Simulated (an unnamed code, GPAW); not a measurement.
# Polarisability and absorbance of two-dimensional CdF2 (model structure)

Aim: how much light one layer of CdF2 (model structure) absorbs, and at which energies. The cell was made here by substitution or stacking, whether or not such a phase is known. The cell is first relaxed with the unnamed code.

Main program and level: GPAW 26.7.0; DFT, PBE, plane-wave PAW (GPAW data sets), scalar-relativistic, RPA, optical limit.

### Step 1. The starting structure

The cell holds 3 atoms: 1 Cd and 2 F. Cell: a = 2.954 Å, b = 2.954 Å, c = 28.265 Å, α = 90.0°, β = 90.0°, γ = 60.0°. All Cl replaced by F in a single layer of CdCl2. Vacuum lies along c. The height across the vacuum is the one that the program set for its solve, not the one typed.

### Step 2. Relaxation

Spectra hang on bond lengths, so the cell is first brought to its minimum.

This step: DFT, PBE, plane-wave PAW, default files, scalar-relativistic, relaxation (unnamed code).

input.yaml

```yaml
crystal:
  lattice:
    - [2.9538793087, -2.9e-09, 0.0]
    - [1.4769396569, 2.5581345196, 0.0]
    - [0.0, 0.0, 18.91]
  atoms:
    - { symbol: Cd, position: [0.6666666667, 0.6666666667, 0.5] }
    - { symbol: F, position: [0.0, 0.0, 0.55903418] }
    - { symbol: F, position: [0.3333333333, 0.3333333333, 0.44096582] }
  periodic: [true, true, false]
kpoints:
  mp_grid: { grid: [9, 9, 1] }
scf:
  occupations: { method: fermi_dirac, width: 0.05 }
hamiltonian:
  xc: pbe
output:
  forces: true
  stress: true
relax:
  f_tol: 0.02
  max_steps: 50
  cell: {}
```

On the command line:

```console
dft run input.yaml --threads 1 --pin off --max-ram 4096MiB --backend cpu --events-out ev --progress --plain --runs-dir out
```

Numbers of over 12 decimals in the logs are rounded to 6 here.

The program printed:

```text
Warning: crystal.periodic: the lattice vector that does not repeat stood 0.000° off the slab's normal, 18.910 Å along it as the deck builds it. The run solves the slab on a vector along the normal, 28.265 Å long, with every atom where it was (on the deck's vector they left 16.68 Å outside them, and the widest stretch free of ions among them is 1.12 Å). A fractional position that the run reports is one of the run's ce [...]
crystal.periodic: the lattice vector that does not repeat stood 0.000° off the slab's normal, 18.910 Å along it as the deck builds it. The run solves the slab on a vector along the normal, 28.265 Å long, with every atom where it was (on the deck's vector they left 16.68 Å outside them, and the widest stretch free of ions among them is 1.12 Å). A fractional position that the run reports is one of the run's cell, which [...]
Engine: dft, aarch64-unknown-linux-gnu
Pseudopotentials: kind: paw
Pseudopotential: Cd, paw, valence charge 20, recommended cutoff 420 eV (normal), Cd.paw
Pseudopotential: F, paw, valence charge 7, recommended cutoff 420 eV (normal), F.paw
Functional definition: PBE
  parameter kappa = 0.804
  parameter beta = 0.066725
  exchange = pbe_x(kappa = kappa, mu = beta*pi^2/3)
  correlation = pbe_c(beta = beta)
Crystal: 3 atoms, lattice volume = 213.585 Å³
Basis set: ecut = 420 eV, 4103 PW (Γ), exchange–correlation on 40×40×384 points (8 copies of the dense FFT grid, shifted against one another)
Bands: 21, of which v1, the nominal top of the filled ones, is band 17 counted from 1 (16 counted from 0)
Symmetry: 12 space group operations
Space group: P-3m1 (ITA 164), of the structure as read, at distance tolerance 6.0e-5 Å
k-points: 12 of 81
Non-local potential: Cd, projectors of the file, l = 0: 3, l = 1: 2, l = 2: 2, l = 3: 1
Non-local potential: F, projectors of the file, l = 0: 2, l = 1: 2, l = 2: 1
PAW form: soft (Blöchl's): semilocal exchange-correlation on the pseudo side does not see the compensation charge
PAW one-centre angular grid: Cd, 590 points (default); XC on 64 Gauss nodes
PAW one-centre angular grid: F, 110 points (default); XC on 64 Gauss nodes
Initial density: superposition of atomic densities (neutral atoms: chi_scale 0, normalization atom), corrected by the library's trained network
Initial wavefunctions: pseudopotential atomic-orbital guess
Functional: x = pbe(κ = 0.804, μ = 0.219515), c = pbe(β = 0.066725)
SCF iter   1: F=—  HF=-9869.722886 eV  |F-HF|=—  |Δ(HF+E_count)|=         —  Δρ=1.88e-3  dr2=1.17e-2  ethr=1.77e-3  ⟨swp⟩=12.3  Hψ=1952  notcnv=0
preconditioner: auto → Resta (q_TF=auto, 2.009 Å⁻¹)  ε∞=1.6  [insulator: Δε(μ)=4.267 eV  Ē_g=16.618 eV  σ=0.050 eV  W_gap=1.00  n_scr=18 (ndim 8)  ℏωp=13.0 eV  f_vac=0.826  D(μ)=0.00/eV (n_scr^D=0)  ε∞_Penn≈1.6  vacuum switching on, ρ_ref=2.0e-2 e/Å³]
SCF iter   2: F=—  HF=-9869.718678 eV  |F-HF|=—  |Δ(HF+E_count)|=   4.21e-3  Δρ=8.55e-4  dr2=1.99e-3  ethr=3.43e-5  ⟨swp⟩=4.7  Hψ=794  notcnv=0
SCF iter   3: F=—  HF=-9869.718143 eV  |F-HF|=—  |Δ(HF+E_count)|=   5.35e-4  Δρ=3.60e-4  dr2=4.20e-4  ethr=5.84e-6  ⟨swp⟩=3.5  Hψ=588  notcnv=0
SCF iter   4: F=—  HF=-9869.718356 eV  |F-HF|=—  |Δ(HF+E_count)|=   2.13e-4  Δρ=6.04e-5  dr2=1.09e-5  ethr=1.24e-6  ⟨swp⟩=4.3  Hψ=560  notcnv=0
SCF iter   5: F=—  HF=-9869.718460 eV  |F-HF|=—  |Δ(HF+E_count)|=   1.03e-4  Δρ=2.28e-5  dr2=7.00e-7  ethr=3.20e-8  ⟨swp⟩=3.7  Hψ=684  notcnv=0
SCF iter   6: F=-9869.718461 eV  HF=-9869.718461 eV  |F-HF|=2.72e-7  |Δ(HF+E_count)|=   1.26e-6  Δρ=5.23e-6  dr2=4.45e-8  ethr=2.94e-10  ⟨swp⟩=7.8  Hψ=1321  notcnv=0
SCF 1 converged in 6 iterations: F = -9869.718461 eV  dr2 = 4.45e-8
  greatest PAW one-centre occupation: 1.001 electrons in one spin orbital (limit 2), on the Cd atom at site 0 (counted from 0), in its partial waves of l = 1
relax step   1: F+E_penalty+E_count = -9869.71846109 eV  Δ(F+E_penalty+E_count) = +0.000e0 eV  max|allowed force component| = 3.787e0 eV/Å  Δτ_max = 0.0000 Å  P = +32.590 N/m  Ω = 213.585 Å³  fix = [c, alpha, beta]  reactions: c +0.000 N/m  (6 SCF iters, dr2 threshold 1.00e-7 eV, accepted)
Crystal: 3 atoms, lattice volume = 234.902 Å³
Basis set: ecut = 420 eV, 4607 PW (Γ), exchange–correlation on 40×40×384 points (8 copies of the dense FFT grid, shifted against one another)
Initial density: handed on by an earlier stage of this run
Initial wavefunctions: those handed on with the density
iter 1 solved again at ethr=3.96e-4 eV; its pass at ethr=3.10e-3 eV (dr2=1.35e-1 eV) is discarded
SCF iter   1: F=—  HF=-9871.173495 eV  |F-HF|=—  |Δ(HF+E_count)|=         —  Δρ=9.23e-3  dr2=1.35e-1  ethr=3.96e-4  ⟨swp⟩=2.0  Hψ=2008  notcnv=0
preconditioner: auto → none  [insulator: Δε(μ)=3.879 eV  Ē_g=15.637 eV  σ=0.050 eV  W_gap=1.00  n_scr=16 (ndim 8)  ℏωp=12.4 eV  f_vac=0.826  D(μ)=0.00/eV (n_scr^D=0)  ε∞_Penn≈1.6]
SCF iter   2: F=—  HF=-9871.127195 eV  |F-HF|=—  |Δ(HF+E_count)|=   4.63e-2  Δρ=2.75e-3  dr2=1.02e-2  ethr=3.96e-4  ⟨swp⟩=4.1  Hψ=527  notcnv=0
SCF iter   3: F=—  HF=-9871.124857 eV  |F-HF|=—  |Δ(HF+E_count)|=   2.34e-3  Δρ=1.12e-3  dr2=1.47e-3  ethr=2.99e-5  ⟨swp⟩=3.1  Hψ=553  notcnv=0
SCF iter   4: F=—  HF=-9871.124842 eV  |F-HF|=—  |Δ(HF+E_count)|=   1.50e-5  Δρ=4.17e-4  dr2=1.74e-4  ethr=4.31e-6  ⟨swp⟩=3.0  Hψ=503  notcnv=0
SCF iter   5: F=—  HF=-9871.125030 eV  |F-HF|=—  |Δ(HF+E_count)|=   1.88e-4  Δρ=1.60e-4  dr2=2.50e-5  ethr=5.10e-7  ⟨swp⟩=3.2  Hψ=571  notcnv=0
SCF iter   6: F=—  HF=-9871.125047 eV  |F-HF|=—  |Δ(HF+E_count)|=   1.65e-5  Δρ=2.45e-5  dr2=6.20e-7  ethr=7.36e-8  ⟨swp⟩=2.9  Hψ=501  notcnv=0
SCF iter   7: F=-9871.125048 eV  HF=-9871.125048 eV  |F-HF|=4.20e-9  |Δ(HF+E_count)|=   8.35e-7  Δρ=1.80e-6  dr2=4.21e-9  ethr=8.82e-10  ⟨swp⟩=6.8  Hψ=1214  notcnv=0
SCF 2 converged in 7 iterations: F = -9871.125048 eV  dr2 = 4.21e-9
relax step   2: F+E_penalty+E_count = -9871.12504755 eV  Δ(F+E_penalty+E_count) = -1.407e0 eV  max|allowed force component| = 9.998e-1 eV/Å  Δτ_max = 0.0862 Å  P = +12.994 N/m  Ω = 234.902 Å³  energy of the carried Pulay correction = -1.426e-2 eV  fix = [c, alpha, beta]  reactions: c +0.000 N/m  (7 SCF iters, dr2 threshold 3.00e-7 eV, accepted)
Crystal: 3 atoms, lattice volume = 257.244 Å³
Basis set: ecut = 420 eV, 5147 PW (Γ), exchange–correlation on 40×40×384 points (8 copies of the dense FFT grid, shifted against one another)
iter 1 solved again at ethr=8.81e-5 eV; its pass at ethr=3.10e-3 eV (dr2=3.00e-2 eV) is discarded
SCF iter   1: F=—  HF=-9871.508228 eV  |F-HF|=—  |Δ(HF+E_count)|=         —  Δρ=3.49e-3  dr2=2.88e-2  ethr=8.81e-5  ⟨swp⟩=2.7  Hψ=1962  notcnv=0
[...]
relax step   6: F+E_penalty+E_count = -9871.55816096 eV  Δ(F+E_penalty+E_count) = -3.967e-6 eV  max|allowed force component| = 7.254e-3 eV/Å  Δτ_max = 0.0014 Å  P = +0.034 N/m  Ω = 271.438 Å³  energy of the carried Pulay correction = -3.580e-2 eV  fix = [c, alpha, beta]  reactions: c +0.000 N/m  (4 SCF iters, dr2 threshold 2.59e-8 eV, accepted)
relax step   7: F+E_penalty+E_count = -9871.79123800 eV  Δ(F+E_penalty+E_count) = -2.331e-1 eV  max|allowed force component| = 1.626e-2 eV/Å  Δτ_max = 0.0000 Å  P = +4.222 N/m  Ω = 271.438 Å³  fix = [c, alpha, beta]  reactions: c +0.000 N/m  stress off target by 4.22e0 N/m on what of the cell is left free  SCF on the basis re-selected at this cell (its energy is not comparable with the rows above)  (8 SCF iters)
relax step   8: F+E_penalty+E_count = -9871.88467754 eV  Δ(F+E_penalty+E_count) = -9.344e-2 eV  max|allowed force component| = 6.766e-3 eV/Å  Δτ_max = 0.0590 Å  P = +2.348 N/m  Ω = 286.043 Å³  energy of the carried Pulay correction = -1.088e-2 eV  fix = [c, alpha, beta]  reactions: c +0.000 N/m  (7 SCF iters, dr2 threshold 3.00e-7 eV, accepted)
relax step   9: F+E_penalty+E_count = -9871.90894458 eV  Δ(F+E_penalty+E_count) = -2.427e-2 eV  max|allowed force component| = 1.680e-2 eV/Å  Δτ_max = 0.0801 Å  P = -0.172 N/m  Ω = 306.257 Å³  energy of the carried Pulay correction = -3.500e-2 eV  fix = [c, alpha, beta]  reactions: c -0.000 N/m  (7 SCF iters, dr2 threshold 3.00e-7 eV, accepted)
relax step  10: F+E_penalty+E_count = -9871.91189910 eV  Δ(F+E_penalty+E_count) = -2.955e-3 eV  max|allowed force component| = 2.383e-3 eV/Å  Δτ_max = 0.0095 Å  P = +0.045 N/m  Ω = 304.348 Å³  energy of the carried Pulay correction = -3.250e-2 eV  fix = [c, alpha, beta]  reactions: c +0.000 N/m  (6 SCF iters, dr2 threshold 4.95e-8 eV, accepted)
relax step  11: F+E_penalty+E_count = -9871.95383159 eV  Δ(F+E_penalty+E_count) = -4.193e-2 eV  max|allowed force component| = 5.002e-3 eV/Å  Δτ_max = 0.0000 Å  P = +0.475 N/m  Ω = 304.348 Å³  fix = [c, alpha, beta]  reactions: c +0.000 N/m  stress off target by 4.75e-1 N/m on what of the cell is left free  SCF on the basis re-selected at this cell (its energy is not comparable with the rows above)  (7 SCF iters)
relax step  12: F+E_penalty+E_count = -9871.95415961 eV  Δ(F+E_penalty+E_count) = -3.280e-4 eV  max|allowed force component| = 8.414e-3 eV/Å  Δτ_max = 0.0095 Å  P = +0.107 N/m  Ω = 307.507 Å³  energy of the carried Pulay correction = -1.731e-3 eV  fix = [c, alpha, beta]  reactions: c +0.000 N/m  (7 SCF iters, dr2 threshold 3.00e-7 eV, accepted)
relax step  13: F+E_penalty+E_count = -9871.95362459 eV  Δ(F+E_penalty+E_count) = +5.350e-4 eV  max|allowed force component| = 7.201e-3 eV/Å  Δτ_max = 0.0074 Å  P = +0.032 N/m  Ω = 308.773 Å³  energy of the carried Pulay correction = -2.469e-3 eV  fix = [c, alpha, beta]  reactions: c +0.000 N/m  (6 SCF iters, dr2 threshold 1.92e-8 eV, accepted)
relax step  14: F+E_penalty+E_count = -9871.95635033 eV  Δ(F+E_penalty+E_count) = -2.726e-3 eV  max|allowed force component| = 7.483e-3 eV/Å  Δτ_max = 0.0000 Å  P = +0.051 N/m  Ω = 308.773 Å³  fix = [c, alpha, beta]  reactions: c +0.000 N/m  stress off target by 5.13e-2 N/m on what of the cell is left free  SCF on the basis re-selected at this cell (its energy is not comparable with the rows above)  (7 SCF iters)
relax step  15: F+E_penalty+E_count = -9871.95622742 eV  Δ(F+E_penalty+E_count) = +1.229e-4 eV  max|allowed force component| = 5.756e-5 eV/Å  Δτ_max = 0.0003 Å  P = -0.001 N/m  Ω = 309.046 Å³  energy of the carried Pulay correction = -1.403e-4 eV  fix = [c, alpha, beta]  reactions: c -0.000 N/m  (5 SCF iters, dr2 threshold 4.40e-9 eV, accepted)
iter 1 solved again at ethr=7.87e-7 eV; its pass at ethr=3.10e-3 eV (dr2=2.67e-4 eV) is discarded
SCF iter   1: F=—  HF=-9871.956278 eV  |F-HF|=—  |Δ(HF+E_count)|=         —  Δρ=4.80e-6  dr2=7.31e-9  ethr=7.87e-7  ⟨swp⟩=4.5  Hψ=2560  notcnv=0
eigensolver tolerance schedule: the retry pair's looser diagonalisation over-reported the residual by 36577.57 of it (diagonalisation noise at an unbounded share of the residual, at the tolerance the schedule requests for it); recorded, not acted on — ethr = c·dr2/N_el stays at c = 1.0e-1
preconditioner: auto → none  [insulator: Δε(μ)=3.871 eV  Ē_g=14.509 eV  σ=0.050 eV  W_gap=1.00  n_scr=16 (ndim 8)  ℏωp=10.8 eV  f_vac=0.838  D(μ)=0.00/eV (n_scr^D=0)  ε∞_Penn≈1.6]
SCF iter   2: F=—  HF=-9871.956374 eV  |F-HF|=—  |Δ(HF+E_count)|=   9.52e-5  Δρ=2.30e-6  dr2=3.32e-9  ethr=2.15e-11  ⟨swp⟩=5.2  Hψ=902  notcnv=0
SCF iter   3: F=—  HF=-9871.956380 eV  |F-HF|=—  |Δ(HF+E_count)|=   6.58e-6  Δρ=1.20e-6  dr2=7.45e-10  ethr=9.77e-12  ⟨swp⟩=2.7  Hψ=431  notcnv=0
SCF iter   4: F=—  HF=-9871.956383 eV  |F-HF|=—  |Δ(HF+E_count)|=   3.30e-6  Δρ=2.29e-7  dr2=7.94e-11  ethr=2.19e-12  ⟨swp⟩=2.9  Hψ=468  notcnv=0
SCF iter   5: F=-9871.956383 eV  HF=-9871.956383 eV  |F-HF|=5.50e-8  |Δ(HF+E_count)|=   1.87e-8  Δρ=7.12e-8  dr2=5.04e-12  ethr=1.00e-12  ⟨swp⟩=8.7  Hψ=1454  notcnv=0
SCF 16 converged in 5 iterations: F = -9871.956383 eV  dr2 = 5.04e-12
relax step  16: F+E_penalty+E_count = -9871.95638345 eV  Δ(F+E_penalty+E_count) = -1.560e-4 eV  max|allowed force component| = 5.581e-5 eV/Å  Δτ_max = 0.0000 Å  P = +0.000 N/m  Ω = 309.046 Å³  fix = [c, alpha, beta]  reactions: c +0.000 N/m  stress off target by 1.08e-4 N/m on what of the cell is left free  SCF on the basis re-selected at this cell (its energy is not comparable with the rows above)  (5 SCF iters)
basis re-selected at this cell: Δ(F+E_penalty+E_count) = -1.560e-4 eV, ΔP = +0.001 N/m vs the last step (what re-selecting the basis moved, of the pressure what is left beyond the Pulay correction that the steps carried, after the strain that the cell walked since its last selection, with what the two solves' SCF thresholds leave and, on support functions, any second-order correction that the steps lacked; it is no m [...]
SCF converged after 5 iterations
Free energy (F): -9871.956383 eV
Harris-Foulkes:  -9871.956383 eV  (|F-HF|=5.50e-8)
Internal energy: -9871.956383 eV  (E = F + TS)
E sigma→0 (E₀):  -9871.956383 eV
Fermi energy:    -6.782397 eV
--- Per-component energies (eV) ---
  E_band       = -994.690576
  E_kinetic    = 916.366275
  E_local      = -63426.053286  (includes V_loc(G=0)·N_el)
  E_nonlocal   = 183.626155
  E_hartree    = 31216.108221
  E_xc         = -334.585957
  E_vxc        = -423.764783  (∫ρ·V_xc dr)
  E_paw        = -4487.240836  (= ΣΔE_a)
  E_vpaw       = -677.085441  (= ΣTr[D̂ρ^β])
  E_aug_tail   = 0.004128  (compensation charges beyond the density's cutoff)
  E_ewald      = 26059.818916
  E_smearing   = -0.000000  (= −TS)
  E_closure    = -0.000000  (closes the sum)
  Σ components = -9871.956383   (vs F -9871.956383, Δ=0.00e0)
--- Forces (eV/Å), atoms counted from 1 ---
  atom   1  Cd     0.00000000    -0.00000000     0.00000000
  atom   2  F      0.00000000     0.00000000    -0.00005581
  atom   3  F     -0.00000000    -0.00000000     0.00005581
  max |Σ_I F_I| component: 6.78e-21 eV/Å
--- 2D stress c σ (N/m, compression-positive) ---
        0.000108      -0.000000       0.000000
       -0.000000       0.000108       0.000000
        0.000000       0.000000       0.000000
  P = ½ c Tr σ = 0.0001 N/m
--- Relaxed structure (12 steps of the walk, 12 accepted, 4 SCFs on fresh bases) ---
  F+E_penalty+E_count = -9871.95638345 eV   max|allowed force component| = 5.581e-5 eV/Å   (the final SCF, on the basis selected at the relaxed cell)
  cell:  # Å, volume = 309.0464 Å³
    - [3.553198, -3.5151427519912177e-9, 0]
    - [1.776599, 3.077159, 0]
    - [0, 0, 28.265345]
  atoms:
    - { symbol: Cd, position: [0.666667, 0.666667, 0.334509] }
    - { symbol: F, position: [0, 2.6485985534564658e-18, 0.369685] }
    - { symbol: F, position: [0.333333, 0.333333, 0.299332] }
```

Elapsed: 45 s, on 1 thread of Arm Neoverse V2, shared host; peak memory 0.46 GiB.

With the open boundary the program solves in a cell lengthened to 28.3 Å along the normal; volumes below are of that cell.

Relaxation path:

| step | energy less that of the first step (eV) | largest force component (eV/Å) | volume (Å³) |
| --- | --- | --- | --- |
| 1 | 0.0000 | 3.7874 | 213.58 |
| 2 | -1.4066 | 0.9998 | 234.90 |
| 3 | -1.7838 | 0.2458 | 257.24 |
| 4 | -1.8368 | 0.0342 | 273.75 |
| 5 | -1.8397 | 0.0204 | 271.35 |
| 6 | -1.8397 | 0.0073 | 271.44 |
| 7* | -2.0728 | 0.0163 | 271.44 |
| 8 | -2.1662 | 0.0068 | 286.04 |
| 9 | -2.1905 | 0.0168 | 306.26 |
| 10 | -2.1934 | 0.0024 | 304.35 |
| 11* | -2.2354 | 0.0050 | 304.35 |
| 12 | -2.2357 | 0.0084 | 307.51 |
| 13 | -2.2352 | 0.0072 | 308.77 |
| 14* | -2.2379 | 0.0075 | 308.77 |
| 15 | -2.2378 | 0.0001 | 309.05 |
| 16* | -2.2379 | 0.0001 | 309.05 |

Relaxation steps marked * repeat the geometry before them on a plane-wave basis chosen anew for their cell, so energy and pressure can jump there.

Forces are held to the 12 operations that the run works with; a distortion that breaks them can't arise in this run.

| cell as run | before | after | change |
| --- | --- | --- | --- |
| a (Å) | 2.954 | 3.553 | +20.3 % |
| b (Å) | 2.954 | 3.553 | +20.3 % |

The atoms that moved most (Å, along periodic axes as changes of fractional coordinates times the final cell, across vacuum about the mean position):

| atom | dx | dy | dz | length |
| --- | --- | --- | --- | --- |
| F2 | 0.000 | 0.000 | -0.122 | 0.122 |
| F3 | 0.000 | 0.000 | 0.122 | 0.122 |

Final coordinates:

```xyz
3
Lattice="3.5532 0.0000 0.0000 1.7766 3.0772 0.0000 0.0000 0.0000 28.2653" Properties=species:S:1:pos:R:3
Cd    3.5532    2.0514    9.4550
F     0.0000    0.0000   10.4493
F     1.7766    1.0257    8.4607
```

The relaxation ends with a largest force component of 5.6e-5 eV/Å.

(Part 1 of 2 ends here.)

[Machine, clock and banner lines and Python warnings are left out of the logs.]

[Logs are printed without paths, hosts, clocks, repeated set-up lines and the standing remarks that a program may print on its own settings, such as how far it seeks lower states.]

[Hosts, paths, dates, database ids (printed as entryN), source tags and the programs' standing remarks are cut or masked in the printed files.]
